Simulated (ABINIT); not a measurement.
# NaHO (R3m): RPA correlation energy against the basis, part 2 of 2

How does the RPA correlation energy of NaHO (R3m) approach its basis limit?

ABINIT 10.8.3.22 (patched build); LDA and many-body steps on it, plane waves.

So far. Step 2 (Empty states on the mesh, 4×4×4 mesh, 113 bands): On this mesh the gap is 3.075 eV. Step 3 (RPA energy: 4×4×4 mesh, 23 bands, screening to 43.5 eV): Local fields lower ε∞ by 7 %. On a Γ-centred mesh this coarse the value itself is usually too large, while a short band sum pulls it down.

**5. RPA energy: 4×4×4 mesh, 69 bands, screening to 108.8 eV**

Level of this step: RPA screening on LDA, plane waves, norm-conserving pseudopotentials (ABINIT).

Contents of run.abi:

```
acell 3*1.0 Angstrom
rprim 
  1.905653384186 1.100229494321 2.540512334809
  -1.905653384186 1.100229494321 2.540512334809
  0.000000000000 -2.200458988704 2.540512334782
ntypat 3
znucl 11 1 8
natom 3
typat 1 2 3
xred 
  0.014030000000 0.014030000000 0.014030000000
  0.613306000000 0.613306000000 0.613306000000
  0.485869000000 0.485869000000 0.485869000000
pp_dirpath "pseudos"
pseudos "Na.upf, H.upf, O.upf"
ecut 38
ngkpt 4 4 4
nshiftk 1
shiftk 0 0 0
kptopt 1
chksymbreak 0
istwfk *1
occopt 1
irdwfk 1
optdriver 3
nband 69
ecuteps 4
inclvkb 2
awtr 1
symchi 1
gwcalctyp 1
nfreqre 0
nfreqim 8
gwrpacorr 1
indata_prefix "in"
outdata_prefix "out"
tmpdata_prefix "tmp"
```

Started as:

```
$ abinit run.abi > log
```

Numbers of over 12 decimals in the logs are rounded to 6 here.

Output:

```text
.Version 10.8.3.22 of ABINIT. v10.8.2 released Aug 2026.

 Symmetries : space group R3 m (#160); Bravais hR (rhombohedral)
[... echo of the input left out ...]
== DATASET  1 ==================================================================
-   mpi_nproc: 1, omp_nthreads: -1 (-1 if OMP is not activated)

--- !DatasetInfo
iteration_state: {dtset: 1, }
dimensions: {natom: 3, nkpt: 13, mband: 69, nsppol: 1, nspinor: 1, nspden: 1, mpw: 2428, }
cutoff_energies: {ecut:  38.0, pawecutdg:  -1.0, }
[...]
[... chi0 elements left out ...]
  [... further frequencies ...]

 For q-point:  0.000010 0.000020 0.000030
  dielectric constant =   2.3855
  dielectric constant without local fields =   2.6106

  Average fulfillment of the sum rule on Im[epsilon] for q-point    1 :     55.91  [%]
[... wings left out ...]
  q-point number  2        q = ( 0.250000, 0.000000, 0.000000) [r.l.u.]
--------------------------------------------------------------------------------
[... chi0 elements left out ...]
  [... further frequencies ...]

  Average fulfillment of the sum rule on Im[epsilon] for q-point    2 :     68.49  [%]

 [... 11 further q-points ...]
```

Wall time 47 s (1 MPI rank of Intel Xeon Platinum 8375C at 2.90GHz (Ice Lake), shared host); peak memory 0.29 GiB.

Numbers from this step:

```yaml
eps_infinity_with_local_fields_on_this_mesh_along_the_program_s_q_direction: 2.385
the_same_without_local_fields: 2.611
plasma_frequency: 26.27 eV
plane_waves_in_the_screening_matrix: 89
rpa_correlation_energy: -8.757 eV
```

**6. RPA energy: 4×4×4 mesh, 103 bands, screening to 144.2 eV**

Edit run.abi of step 5 so:

```diff
@@ -25,4 +25,4 @@
 optdriver 3
-nband 69
-ecuteps 4
+nband 103
+ecuteps 5.3
 inclvkb 2
```

Started as:

```
$ abinit run.abi > log
```

Output:

```text
.Version 10.8.3.22 of ABINIT. v10.8.2 released Aug 2026.

 Symmetries : space group R3 m (#160); Bravais hR (rhombohedral)
[... echo of the input left out ...]
== DATASET  1 ==================================================================
-   mpi_nproc: 1, omp_nthreads: -1 (-1 if OMP is not activated)

--- !DatasetInfo
iteration_state: {dtset: 1, }
dimensions: {natom: 3, nkpt: 13, mband: 103, nsppol: 1, nspinor: 1, nspden: 1, mpw: 2428, }
cutoff_energies: {ecut:  38.0, pawecutdg:  -1.0, }
[...]
[... chi0 elements left out ...]
  [... further frequencies ...]

 For q-point:  0.000010 0.000020 0.000030
  dielectric constant =   2.3807
  dielectric constant without local fields =   2.6151

  Average fulfillment of the sum rule on Im[epsilon] for q-point    1 :     67.25  [%]
[... wings left out ...]
  q-point number  2        q = ( 0.250000, 0.000000, 0.000000) [r.l.u.]
--------------------------------------------------------------------------------
[... chi0 elements left out ...]
  [... further frequencies ...]

  Average fulfillment of the sum rule on Im[epsilon] for q-point    2 :     78.02  [%]

 [... 11 further q-points ...]
```

The job ended after 1.7 min (1 MPI rank; peak memory 0.43 GiB).

This step gave:

| Quantity | Value |
| --- | --- |
| ε∞ with local fields, on this mesh, along the program's q direction | 2.381 |
| the same without local fields | 2.615 |
| plasma frequency | 26.27 eV |
| plane waves in the screening matrix | 131 |
| RPA correlation energy | -10.99 eV |

**7. RPA energy: 4×4×4 mesh, 41 bands, screening to 136.1 eV, 14 frequencies**

Edit run.abi of step 6 so:

```diff
@@ -25,4 +25,4 @@
 optdriver 3
-nband 103
-ecuteps 5.3
+nband 41
+ecuteps 5
 inclvkb 2
@@ -32,3 +32,3 @@
 nfreqre 0
-nfreqim 8
+nfreqim 14
 gwrpacorr 1
```

Started as:

```
$ abinit run.abi > log
```

Output:

```text
.Version 10.8.3.22 of ABINIT. v10.8.2 released Aug 2026.

 Symmetries : space group R3 m (#160); Bravais hR (rhombohedral)
[... echo of the input left out ...]
== DATASET  1 ==================================================================
-   mpi_nproc: 1, omp_nthreads: -1 (-1 if OMP is not activated)

--- !DatasetInfo
iteration_state: {dtset: 1, }
dimensions: {natom: 3, nkpt: 13, mband: 41, nsppol: 1, nspinor: 1, nspden: 1, mpw: 2428, }
cutoff_energies: {ecut:  38.0, pawecutdg:  -1.0, }
[...]
[... chi0 elements left out ...]
  [... further frequencies ...]

 For q-point:  0.000010 0.000020 0.000030
  dielectric constant =   2.3720
  dielectric constant without local fields =   2.5976

  Average fulfillment of the sum rule on Im[epsilon] for q-point    1 :     38.08  [%]
[... wings left out ...]
  q-point number  2        q = ( 0.250000, 0.000000, 0.000000) [r.l.u.]
--------------------------------------------------------------------------------
[... chi0 elements left out ...]
  [... further frequencies ...]

  Average fulfillment of the sum rule on Im[epsilon] for q-point    2 :     53.76  [%]

 [... 11 further q-points ...]
```

It took 38 s on 1 MPI rank; peak memory 0.2 GiB.

Numbers from this step:

```
ε∞ with local fields, on this mesh, along the program's q direction : 2.372
the same without local fields                                       : 2.598
plasma frequency                                                    : 26.27 eV
plane waves in the screening matrix                                 : 113
RPA correlation energy                                              : -7.287 eV
```

**8. The rungs together**

Times are wall times on 1 MPI rank of Intel Xeon Platinum 8375C at 2.90GHz (Ice Lake), shared host, good to a factor of about two.

| bands | cutoff (eV) | plane waves | frequencies | E_c (eV/atom) | time |
| --- | --- | --- | --- | --- | --- |
| 23 | 43.5 | 21 | 8 | -0.997 | 9.9 s |
| 41 | 70.7 | 51 | 8 | -1.995 | 23 s |
| 69 | 108.8 | 89 | 8 | -2.919 | 47 s |
| 103 | 144.2 | 131 | 8 | -3.664 | 1.7 min |
| 41 | 136.1 | 113 | 14 | -2.429 | 38 s |

**9. Summary of results**

- 4×4×4 mesh, 23 bands, screening to 43.5 eV: -0.997 eV/atom
- 4×4×4 mesh, 41 bands, screening to 70.7 eV: -1.995 eV/atom
- 4×4×4 mesh, 69 bands, screening to 108.8 eV: -2.919 eV/atom
- 4×4×4 mesh, 103 bands, screening to 144.2 eV: -3.664 eV/atom
- limit by the two highest rungs: -5.08 eV/atom

**Reading.** Rows off the diagonal of bands and cutoff are checks and stay out of the ladder. The energy is still falling: −0.745 eV/atom over the last rung. A line in cutoff^(−3/2) puts the limit near -5.08 eV/atom, 39 % beyond the top rung; the pair below gives -3.94, so the estimate is rough. The value holds the valence electrons of these pseudopotentials alone, on one mesh; differences between structures converge far faster than the total.

[Paths, hosts, dates, memory and timing lines, banners, echoed tables and standing remarks are left out of the program output.]

[Logs are printed without paths, hosts, clocks, repeated set-up lines and the standing remarks that a program may print on its own settings, such as how far it seeks lower states.]

[Runs of the session that timed out or met a known fault of the program may be left out.]

[Hosts, paths, dates, database ids (printed as entryN), source tags and the programs' standing remarks are cut or masked in the printed files.]

[G0W0 gaps are taken among the corrected bands and points alone; a level outside them can change the order at an edge.]

[Where the unnamed code stands beside ABINIT at settings called matched, ABINIT's density can come from a denser mesh and the files from another edition; pairs whose starting gaps differed by over 0.03 eV were left out, so agreement reads better than it is.]
